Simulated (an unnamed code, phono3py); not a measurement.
# SrCl2 (Fm-3m): solver, mesh and scattering choices in phono3py, part 2 of 5

The second- and third-order constants of SrCl2 come from an earlier supercell run; what does phono3py make of them?

Measurements to reproduce:
- thermal conductivity 2.3 W/m/K near room temperature (given in “Predicting the lattice thermal conductivity of solids by solving the Boltzmann transport equation: AFLOW - AAPL an automated, accurate and efficient framework”, 2017, arXiv:1611.05481)

phono3py 4.10.0; DFT RPBE, scalar-relativistic, plane waves, PAW; phono3py on the unnamed code's force constants.

So far, κ at 300 K (W/m/K): step 2 (relaxation-time solution) 0.959; step 4 (isotopes none) 0.962; step 5 (q-mesh of the transport sums 3×3×3) 0.537.

## (6) Another q-mesh, third order supercell 2×2×2, supercell 4×4×4 (run 2)

The q-mesh of the transport sums changes, with the same scattering terms.

Input file phono3py.yaml:

```yaml
phono3py:
  version: "4.10.0"
  frequency_unit_conversion_factor: 15.633302
  symmetry_tolerance: 1.00000e-05

physical_unit:
  atomic_mass: "AMU"
  length: "angstrom"

space_group:
  type: "Fm-3m"
  number: 225
  Hall_symbol: "-F 4 2 3"

primitive_matrix:
- [  1.000000000000000,  0.000000000000000,  0.000000000000000 ]
- [  0.000000000000000,  1.000000000000000,  0.000000000000000 ]
- [  0.000000000000000,  0.000000000000000,  1.000000000000000 ]

supercell_matrix:
- [   2,   0,   0 ]
- [   0,   2,   0 ]
- [   0,   0,   2 ]

# [primitive_cell block left out]
unit_cell:
  lattice:
  - [     0.000000000000000,     3.590749273500000,     3.590749273500000 ] # a
  - [     3.590749273500000,     0.000000000000000,     3.590749273500000 ] # b
  - [     3.590749273500000,     3.590749273500000,     0.000000000000000 ] # c
  points:
  - symbol: Sr # 1
    coordinates: [  0.000000000000000,  0.000000000000000,  0.000000000000000 ]
    mass: 87.620000
    reduced_to: 1
  - symbol: Cl # 2
    coordinates: [  0.250000000000000,  0.250000000000000,  0.250000000000000 ]
    mass: 35.450000
    reduced_to: 2
  - symbol: Cl # 3
    coordinates: [  0.750000000000000,  0.750000000000000,  0.750000000000000 ]
    mass: 35.450000
    reduced_to: 3

# [supercell block left out]
phonon_supercell_matrix:
- [   4,   0,   0 ]
- [   0,   4,   0 ]
- [   0,   0,   4 ]

# [phonon_primitive_cell block left out]
# [phonon_supercell block left out]
nac:
  born_effective_charge:
  - # 1 (Sr)
    - [  2.511764927721853,  0.000000000000000,  0.000000000000000 ]
    - [  0.000000000000000,  2.511764927721853,  0.000000000000000 ]
    - [  0.000000000000000,  0.000000000000000,  2.511764927721853 ]
  - # 2 (Cl)
    - [ -1.255882463860927,  0.000000000000000,  0.000000000000000 ]
    - [  0.000000000000000, -1.255882463860927,  0.000000000000000 ]
    - [  0.000000000000000,  0.000000000000000, -1.255882463860927 ]
  - # 3 (Cl)
    - [ -1.255882463860927,  0.000000000000000,  0.000000000000000 ]
    - [  0.000000000000000, -1.255882463860927,  0.000000000000000 ]
    - [  0.000000000000000,  0.000000000000000, -1.255882463860927 ]
  dielectric_constant:
    - [  2.743242472506736,  0.000000000000000,  0.000000000000000 ]
    - [  0.000000000000000,  2.743242472506736,  0.000000000000000 ]
    - [  0.000000000000000,  0.000000000000000,  2.743242472506736 ]
  unit_conversion_factor: 14.399645
```

Command:

```console
> phono3py phono3py.yaml --mesh 5 5 5 --br --isotope --ts 100 300 600
```

Log:

```text
[banner, memory and clock lines left out]
Rust backend (phonors) using rayon (4 threads).
Running in phono3py.load mode.
Spglib version 2.8.0
----------------------------- General settings -----------------------------
Run mode: conductivity-RTA
HDF5 data compression filter: gzip
Crystal structure was read from "phono3py.yaml".
Supercell (dim): [2 2 2]
Phonon supercell (dim-fc2): [4 4 4]
Primitive matrix:
  [1. 0. 0.]
  [0. 1. 0.]
  [0. 0. 1.]
Spacegroup: Fm-3m (225)
Use -v option to watch primitive cell, unit cell, and supercell structures.
[...]
5.137   (   0.000    3.096    3.472)    4.652
   5.542   (  -0.000   -5.402    2.439)    5.927
=================== End of collection of collisions ===================
----------- Thermal conductivity (W/m-k) with tetrahedron method -----------
#  T(K)        xx         yy         zz         yz         xz         xy
  100.0       2.259      2.259      2.259     -0.000     -0.000      0.000
  300.0       0.752      0.752      0.752     -0.000     -0.000      0.000
  600.0       0.376      0.376      0.376     -0.000     -0.000      0.000

Thermal conductivity related properties were written into
"kappa-m555.hdf5".
Summary of calculation was written in "phono3py.yaml".
```

It took 1.1 s on 4 threads of Arm Neoverse V1, shared host; peak memory 0.26 GiB; 1.2 s of CPU time.

This mesh is too coarse for the transport sums: κ at 300 K comes out at 0.751 against 0.959 W/(m K) in the base run.

## (7) Another q-mesh, third order supercell 2×2×2, supercell 4×4×4 (run 3)

The q-mesh of the transport sums changes, with the same scattering terms.

phono3py.yaml is that of step 6.

Command:

```console
> phono3py phono3py.yaml --mesh 7 7 7 --br --isotope --ts 100 300 600
```

Log:

```text
[banner, memory and clock lines left out]
Rust backend (phonors) using rayon (4 threads).
Running in phono3py.load mode.
Spglib version 2.8.0
----------------------------- General settings -----------------------------
Run mode: conductivity-RTA
HDF5 data compression filter: gzip
Crystal structure was read from "phono3py.yaml".
Supercell (dim): [2 2 2]
Phonon supercell (dim-fc2): [4 4 4]
Primitive matrix:
  [1. 0. 0.]
  [0. 1. 0.]
  [0. 0. 1.]
Spacegroup: Fm-3m (225)
Use -v option to watch primitive cell, unit cell, and supercell structures.
[...]
5.149   (   5.302    4.895   -0.000)    7.216
   5.544   (   2.257   -3.517    0.000)    4.179
=================== End of collection of collisions ===================
----------- Thermal conductivity (W/m-k) with tetrahedron method -----------
#  T(K)        xx         yy         zz         yz         xz         xy
  100.0       2.548      2.548      2.548     -0.000     -0.000      0.000
  300.0       0.850      0.850      0.850     -0.000     -0.000      0.000
  600.0       0.427      0.427      0.427     -0.000     -0.000      0.000

Thermal conductivity related properties were written into
"kappa-m777.hdf5".
Summary of calculation was written in "phono3py.yaml".
```

Elapsed: 1.3 s, on 4 threads; peak memory 0.26 GiB.

κ at 300 K goes from 0.959 in the base run to 0.850 W/(m K).

## (8) Another q-mesh, third order supercell 2×2×2, supercell 4×4×4 (run 4)

The q-mesh of the transport sums changes, with the same scattering terms.

phono3py.yaml is that of step 7.

Command:

```console
> phono3py phono3py.yaml --mesh 11 11 11 --br --isotope --ts 100 300 600
```

Log:

```text
[banner, memory and clock lines left out]
Rust backend (phonors) using rayon (4 threads).
Running in phono3py.load mode.
Spglib version 2.8.0
----------------------------- General settings -----------------------------
Run mode: conductivity-RTA
HDF5 data compression filter: gzip
Crystal structure was read from "phono3py.yaml".
Supercell (dim): [2 2 2]
Phonon supercell (dim-fc2): [4 4 4]
Primitive matrix:
  [1. 0. 0.]
  [0. 1. 0.]
  [0. 0. 1.]
Spacegroup: Fm-3m (225)
Use -v option to watch primitive cell, unit cell, and supercell structures.
[...]
5.194   (   3.174    3.140   -0.000)    4.465
   5.547   (   1.554   -2.456    0.000)    2.907
=================== End of collection of collisions ===================
----------- Thermal conductivity (W/m-k) with tetrahedron method -----------
#  T(K)        xx         yy         zz         yz         xz         xy
  100.0       2.752      2.752      2.752     -0.000      0.000      0.000
  300.0       0.908      0.908      0.908     -0.000      0.000      0.000
  600.0       0.454      0.454      0.454     -0.000      0.000      0.000

Thermal conductivity related properties were written into
"kappa-m111111.hdf5".
Summary of calculation was written in "phono3py.yaml".
```

Elapsed: 3 s, on 4 threads; peak memory 0.26 GiB; 8 s of CPU time.

κ at 300 K goes from 0.959 in the base run to 0.907 W/(m K).

## (9) Another q-mesh, third order supercell 2×2×2, supercell 4×4×4 (run 5)

The q-mesh of the transport sums changes, with the same scattering terms.

phono3py.yaml is that of step 8.

Command:

```console
> phono3py phono3py.yaml --mesh 13 13 13 --br --isotope --ts 100 300 600
```

Log:

```text
[banner, memory and clock lines left out]
Rust backend (phonors) using rayon (4 threads).
Running in phono3py.load mode.
Spglib version 2.8.0
----------------------------- General settings -----------------------------
Run mode: conductivity-RTA
HDF5 data compression filter: gzip
Crystal structure was read from "phono3py.yaml".
Supercell (dim): [2 2 2]
Phonon supercell (dim-fc2): [4 4 4]
Primitive matrix:
  [1. 0. 0.]
  [0. 1. 0.]
  [0. 0. 1.]
Spacegroup: Fm-3m (225)
Use -v option to watch primitive cell, unit cell, and supercell structures.
[...]
5.207   (   0.000    1.882    1.834)    2.627
   5.547   (   0.000   -2.056    1.429)    2.504
=================== End of collection of collisions ===================
----------- Thermal conductivity (W/m-k) with tetrahedron method -----------
#  T(K)        xx         yy         zz         yz         xz         xy
  100.0       2.834      2.834      2.834     -0.000     -0.000      0.000
  300.0       0.933      0.933      0.933     -0.000     -0.000      0.000
  600.0       0.467      0.467      0.467     -0.000     -0.000      0.000

Thermal conductivity related properties were written into
"kappa-m131313.hdf5".
Summary of calculation was written in "phono3py.yaml".
```

Wall time 5.8 s (4 threads); peak memory 0.26 GiB.

W/m/K. Kappa, by row:

```csv
T (K),xx,yy,zz,yz,xz,xy
100,2.834,2.834,2.834,0,0,0
300,0.9326,0.9326,0.9326,0,0,0
600,0.4666,0.4666,0.4666,0,0,0
```

κ at 300 K goes from 0.959 in the base run to 0.933 W/(m K).

## (10) Another q-mesh, third order supercell 2×2×2, supercell 4×4×4 (run 6)

The q-mesh of the transport sums changes, with the same scattering terms.

phono3py.yaml is that of step 9.

Command:

```console
> phono3py phono3py.yaml --mesh 17 17 17 --br --isotope --ts 100 300 600
```

Log:

```text
[banner, memory and clock lines left out]
Rust backend (phonors) using rayon (4 threads).
Running in phono3py.load mode.
Spglib version 2.8.0
----------------------------- General settings -----------------------------
Run mode: conductivity-RTA
HDF5 data compression filter: gzip
Crystal structure was read from "phono3py.yaml".
Supercell (dim): [2 2 2]
Phonon supercell (dim-fc2): [4 4 4]
Primitive matrix:
  [1. 0. 0.]
  [0. 1. 0.]
  [0. 0. 1.]
Spacegroup: Fm-3m (225)
Use -v option to watch primitive cell, unit cell, and supercell structures.
[...]
5.213   (   0.000    1.526    1.467)    2.117
   5.548   (   0.000   -1.587    1.114)    1.939
=================== End of collection of collisions ===================
----------- Thermal conductivity (W/m-k) with tetrahedron method -----------
#  T(K)        xx         yy         zz         yz         xz         xy
  100.0       2.930      2.930      2.930     -0.000     -0.000      0.000
  300.0       0.965      0.965      0.965     -0.000     -0.000      0.000
  600.0       0.483      0.483      0.483     -0.000     -0.000      0.000

Thermal conductivity related properties were written into
"kappa-m171717.hdf5".
Summary of calculation was written in "phono3py.yaml".
```

Wall time 21 s (4 threads); peak memory 0.26 GiB.

κ at 300 K goes from 0.959 in the base run to 0.965 W/(m K).

## (11) Another q-mesh, third order supercell 2×2×2, supercell 4×4×4 (run 7)

The q-mesh of the transport sums changes, with the same scattering terms.

phono3py.yaml is that of step 10.

Command:

```console
> phono3py phono3py.yaml --mesh 23 23 23 --br --isotope --ts 100 300 600
```

Log:

```text
[banner, memory and clock lines left out]
Rust backend (phonors) using rayon (4 threads).
Running in phono3py.load mode.
Spglib version 2.8.0
----------------------------- General settings -----------------------------
Run mode: conductivity-RTA
HDF5 data compression filter: gzip
Crystal structure was read from "phono3py.yaml".
Supercell (dim): [2 2 2]
Phonon supercell (dim-fc2): [4 4 4]
Primitive matrix:
  [1. 0. 0.]
  [0. 1. 0.]
  [0. 0. 1.]
Spacegroup: Fm-3m (225)
Use -v option to watch primitive cell, unit cell, and supercell structures.
[...]
5.217   (   1.387    1.439   -0.000)    1.998
   5.549   (   0.796   -1.215    0.000)    1.452
=================== End of collection of collisions ===================
----------- Thermal conductivity (W/m-k) with tetrahedron method -----------
#  T(K)        xx         yy         zz         yz         xz         xy
  100.0       3.043      3.043      3.043     -0.000      0.000      0.000
  300.0       1.001      1.001      1.001     -0.000      0.000      0.000
  600.0       0.501      0.501      0.501     -0.000      0.000      0.000

Thermal conductivity related properties were written into
"kappa-m232323.hdf5".
Summary of calculation was written in "phono3py.yaml".
```

It took 1.8 min on 4 threads; peak memory 0.26 GiB.

W/m/K. Kappa, by row:

```csv
T (K),xx,yy,zz,yz,xz,xy
100,3.043,3.043,3.043,0,0,0
300,1.001,1.001,1.001,0,0,0
600,0.501,0.501,0.501,0,0,0
```

κ at 300 K goes from 0.959 in the base run to 1.00 W/(m K).

## (12) Another q-mesh, third order supercell 2×2×2, supercell 4×4×4 (run 8)

The q-mesh of the transport sums changes, with the same scattering terms.

phono3py.yaml is that of step 11.

Command:

```console
> phono3py phono3py.yaml --mesh 29 29 29 --br --isotope --ts 100 300 600
```

Log:

```text
[banner, memory and clock lines left out]
Rust backend (phonors) using rayon (4 threads).
Running in phono3py.load mode.
Spglib version 2.8.0
----------------------------- General settings -----------------------------
Run mode: conductivity-RTA
HDF5 data compression filter: gzip
Crystal structure was read from "phono3py.yaml".
Supercell (dim): [2 2 2]
Phonon supercell (dim-fc2): [4 4 4]
Primitive matrix:
  [1. 0. 0.]
  [0. 1. 0.]
  [0. 0. 1.]
Spacegroup: Fm-3m (225)
Use -v option to watch primitive cell, unit cell, and supercell structures.
[...]
5.219   (   0.000    0.963    0.914)    1.327
   5.549   (   0.000   -0.943    0.662)    1.152
=================== End of collection of collisions ===================
----------- Thermal conductivity (W/m-k) with tetrahedron method -----------
#  T(K)        xx         yy         zz         yz         xz         xy
  100.0       3.096      3.096      3.096     -0.000     -0.000      0.000
  300.0       1.018      1.018      1.018     -0.000     -0.000      0.000
  600.0       0.509      0.509      0.509     -0.000     -0.000      0.000

Thermal conductivity related properties were written into
"kappa-m292929.hdf5".
Summary of calculation was written in "phono3py.yaml".
```

Run time: 6.8 min. Hardware: 4 threads; peak memory 0.26 GiB; 26 min of CPU time.

W/m/K. Kappa, by row:

```csv
T (K),xx,yy,zz,yz,xz,xy
100,3.096,3.096,3.096,0,0,0
300,1.018,1.018,1.018,0,0,0
600,0.5092,0.5092,0.5092,0,0,0
```

κ at 300 K goes from 0.959 in the base run to 1.02 W/(m K).

## (13) Mesh convergence

This step: DFT RPBE, scalar-relativistic, plane waves, PAW (phono3py 4.10.0).

Series, by row:

```csv
mesh points along each axis,kappa at 100 K (W/m/K),kappa at 300 K (W/m/K),kappa at 600 K (W/m/K),seconds
3,1.493,0.5366,0.2709,1.07
5,2.259,0.7515,0.3765,1.12
7,2.548,0.8496,0.4266,1.28
11,2.752,0.9075,0.4541,3.04
13,2.834,0.9326,0.4666,5.8
17,2.93,0.9652,0.4829,21.28
23,3.043,1.001,0.501,110.2
29,3.096,1.018,0.5092,408.6
```

## (14) Boundary scattering, third order supercell 2×2×2, supercell 4×4×4

A boundary term v/L is added to each rate, a simple model of grains or a thin sample.

This step: DFT RPBE, scalar-relativistic, plane waves, PAW; phono3py on the unnamed code's force constants (phono3py 4.10.0).

phono3py.yaml is that of step 12.

Command:

```console
> phono3py phono3py.yaml --mesh 15 15 15 --br --isotope --boundary-mfp 0.03 --ts 50 100 150 200 300 400 500 600 800
```

Log:

```text
[banner, memory and clock lines left out]
Rust backend (phonors) using rayon (4 threads).
Running in phono3py.load mode.
Spglib version 2.8.0
----------------------------- General settings -----------------------------
Run mode: conductivity-RTA
HDF5 data compression filter: gzip
Crystal structure was read from "phono3py.yaml".
Supercell (dim): [2 2 2]
Phonon supercell (dim-fc2): [4 4 4]
Primitive matrix:
  [1. 0. 0.]
  [0. 1. 0.]
  [0. 0. 1.]
Spacegroup: Fm-3m (225)
Use -v option to watch primitive cell, unit cell, and supercell structures.
NAC parameters were read from "phono3py.yaml".
fc3 was read from "fc3.hdf5".
fc2 was read from "fc2.hdf5".
----------------------------- Force constants ------------------------------
Max drift of fc3: -0.00000000 (xzx) -0.00000000 (xzx) -0.00000000 (xxz)
Max drift of fc2: 0.00000000 (zz) 0.00000000 (zz)
--------------------------- Calculation settings ---------------------------
Non-analytical term correction (NAC): True
NAC unit conversion factor:  14.39964
BZ integration: Tetrahedron-method
Temperature:  50.0  100.0  150.0  200.0  300.0 ... 800.0
Cutoff frequency: 0.01
Mesh sampling: [ 15 15 15 ]
Generating grid system ... [ 15 15 15 ]
fc3-r2q-transformation over three atoms: True
--------------------------- Phonon calculations ----------------------------
  PRB 50, 13035(R) (1994), PRB 55, 10355 (1997)
  G-cutoff distance: 0.92, Number of G-points: 307, Lambda: 0.16
Running harmonic phonon calculations...
-------------------- Lattice thermal conductivity (RTA) --------------------
Running heat capacity calculations...
Running velocity calculations...
Running isotope scattering calculations with tetrahedron method...
======================= Grid point 0 (1/120) =======================
q-point: ( 0.00  0.00  0.00)
Boundary mean free path (micrometer): 0.03000
Mass variance parameters: 6.10e-05 5.83e-04 5.83e-04
Number of triplets: 120
Frequency     group velocity (x, y, z)     |gv|
   0.000   (   0.000    0.000    0.000)    0.000
   0.000   (   0.000    0.000    0.000)    0.000
   0.000   (   0.000    0.000    0.000)    0.000
   3.209   (   0.000    0.000    0.000)    0.000
   3.209   (   0.000    0.000    0.000)    0.000
   3.209   (   0.000    0.000    0.000)    0.000
   4.769   (   0.000    0.000    0.000)    0.000
   4.769   (   0.000    0.000    0.000)    0.000
   4.769   (   0.000    0.000    0.000)    0.000
======================= Grid point 1 (2/120) =======================
q-point: ( 0.07  0.00  0.00)
Boundary mean free path (micrometer): 0.03000
Mass variance parameters: 6.10e-05 5.83e-04 5.83e-04
Number of triplets: 344
Frequency     group velocity (x, y, z)     |gv|
   0.389   ( -13.795   13.795   13.795)   23.894
   0.389   ( -13.795   13.795   13.795)   23.894
   0.583   ( -20.707   20.707   20.707)   35.865
   3.219   (  -0.677    0.677    0.677)    1.172
   3.219   (  -0.677    0.677    0.677)    1.172
   4.754   (   1.119   -1.119   -1.119)    1.938
   4.754   (   1.119   -1.119   -1.119)    1.938
[...]
[117 grid points left out]
======================= Grid point 802 (120/120) =======================
q-point: (-0.27  0.47  0.20)
Boundary mean free path (micrometer): 0.03000
Mass variance parameters: 6.10e-05 5.83e-04 5.83e-04
Number of triplets: 904
Frequency     group velocity (x, y, z)     |gv|
[...]
1.920   ( -12.711   -7.221    0.000)   14.619
   2.027   (   2.004    0.346   -0.000)    2.034
   2.977   (  -0.742   21.497   -0.000)   21.510
   3.166   (   1.473  -19.849    0.000)   19.904
   3.831   (   0.667   26.884   -0.000)   26.893
   4.090   (  -2.201  -25.459    0.000)   25.554
   5.208   (   2.230    2.267   -0.000)    3.180
   5.548   (   1.182   -1.843    0.000)    2.190
=================== End of collection of collisions ===================
----------- Thermal conductivity (W/m-k) with tetrahedron method -----------
#  T(K)        xx         yy         zz         yz         xz         xy
   50.0       2.620      2.620      2.620     -0.000     -0.000      0.000
  100.0       1.865      1.865      1.865     -0.000     -0.000      0.000
  150.0       1.393      1.393      1.393     -0.000     -0.000      0.000
  200.0       1.108      1.108      1.108     -0.000     -0.000      0.000
  300.0       0.788      0.788      0.788     -0.000     -0.000      0.000
  400.0       0.613      0.613      0.613     -0.000     -0.000      0.000
  500.0       0.503      0.503      0.503     -0.000     -0.000      0.000
  600.0       0.426      0.426      0.426     -0.000     -0.000      0.000
  800.0       0.327      0.327      0.327     -0.000     -0.000      0.000

Thermal conductivity related properties were written into
"kappa-m151515.hdf5".
Summary of calculation was written in "phono3py.yaml".
```

The job ended after 11 s (4 threads; peak memory 0.26 GiB).

Numbers from this step:

```yaml
kappa_at_300_k: 0.7883 W/m/K
kappa_xx_yy_zz_at_300_k: 0.7883, 0.7883, 0.7883 W/m/K
```

W/m/K. Kappa, by row:

```csv
T (K),xx,yy,zz,yz,xz,xy
50,2.62,2.62,2.62,0,0,0
100,1.865,1.865,1.865,0,0,0
150,1.393,1.393,1.393,0,0,0
200,1.108,1.108,1.108,0,0,0
300,0.7883,0.7883,0.7883,0,0,0
400,0.6132,0.6132,0.6132,0,0,0
500,0.5026,0.5026,0.5026,0,0,0
600,0.4262,0.4262,0.4262,0,0,0
800,0.3273,0.3273,0.3273,0,0,0
```

κ at 300 K goes from 0.959 in the base run to 0.788 W/(m K).

(Continued in part 3 of 5.)

[Logs are printed without paths, hosts, clocks, repeated set-up lines and the standing remarks that a program may print on its own settings, such as how far it seeks lower states.]

[Hosts, paths, dates, database ids (printed as entryN), source tags and the programs' standing remarks are cut or masked in the printed files.]

[A step with changed settings may run another functional than the one named; its input shows which.]

[Pressures of single members of a volume series are the stress at the run's cutoff; with an incomplete basis they can lie off −dE/dV of the same runs, and they are not shown converged.]
